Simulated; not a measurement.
# TaC (Fm-3m): free strain along [001] against strain, fitted and tested on a withheld row

The database entry behind the starting cell differs from later determinations by our own check (0.1 to 0.3 % short, probably kX units), so it need not match the best structure at ambient conditions.

System: TaC (Fm-3m), 1 C and 1 Ta in the cell. From the study “TaC (Fm-3m): modes against biaxial strain in the (001) plane”.

Method: DFT PBEsol, scalar-relativistic, plane waves, PAW; PAW set soft_1. Settings shared by all rows: cutoff 420 eV, 16×16×16 k-mesh. Spin-orbit coupling is left out, which can matter for the heavy elements here. The runs are without spin polarisation, although the cell has an odd electron count. The PAW files were made for PBE; the program adapts parts of them to the functional of the run, but their partial waves stay those of PBE, an approximation that was not tested in this session. Only the zone centre was solved, so an instability at another wavevector cannot show here.

Stress is positive in compression; energies are extrapolated to zero smearing, and E0 is that at rest; the edges not held and the atoms are relaxed in each cell; all runs use 16×16×16 k points and Methfessel-Paxton smearing of 0.2 eV.

Results; the value marked ? is withheld:

```tsv
strain (%)	free strain along [001] (%)
-4	1.360
-3	0.919
-2	0.537
-1	0.249
0	0.000
1	-0.252
2	?
3	-0.861
4	-1.230
```

**Question.** What free strain along [001] should the row at strain = 2 % hold? Fit a suitable law to the other rows.

**Law.** A free edge answers a strain in proportion at first, so a cubic holds the ratio and its change. In symbols, y = c0 + c1 x + c2 x² + c3 x³, both in %, with free strain along [001] in %.

**Fit.** Least squares on 8 rows gives c0 = -0.0079095, c1 = -0.25183, c2 = 0.0043778 and c3 = -0.0045566.

```tsv
strain (%)	computed	fit	computed − fit
-4	1.360	1.3611	-0.0011
-3	0.919	0.9100	0.0090
-2	0.537	0.5497	-0.0127
-1	0.249	0.2529	-0.0039
0	0.000	-0.0079	0.0079
1	-0.252	-0.2599	0.0079
3	-0.861	-0.8470	-0.0140
4	-1.230	-1.2368	0.0068
```

At zero strain the ratio is −c1 = 0.252, which for a (001) plane of a cubic crystal is 2 C12/C11.

**Prediction.** At strain = 2 % the law predicts -0.5305 %. The computed value is -0.529 %, 0.0015 above the prediction (0.3 % of it). The row lies between fitted rows, so this is an interpolation. The miss is smaller than the rms residual of the fit, 0.0088.

Measured cost of this study's runs, whether or not they are used above (PBEsol, TaC, 2 atoms, k-mesh 16×16×16, cutoff 420 eV), all on 4 threads of Arm Neoverse V1, shared host:

| run | runs | wall time |
| --- | --- | --- |
| cell relaxation | 10 | 3.4 to 10 s each |
| DFPT phonons | 9 | 9.6 to 24 s each |

[Logs are printed without paths, hosts, clocks, repeated set-up lines and the standing remarks that a program may print on its own settings, such as how far it seeks lower states.]

[Hosts, paths, dates, database ids (printed as entryN), source tags and the programs' standing remarks are cut or masked in the printed files.]
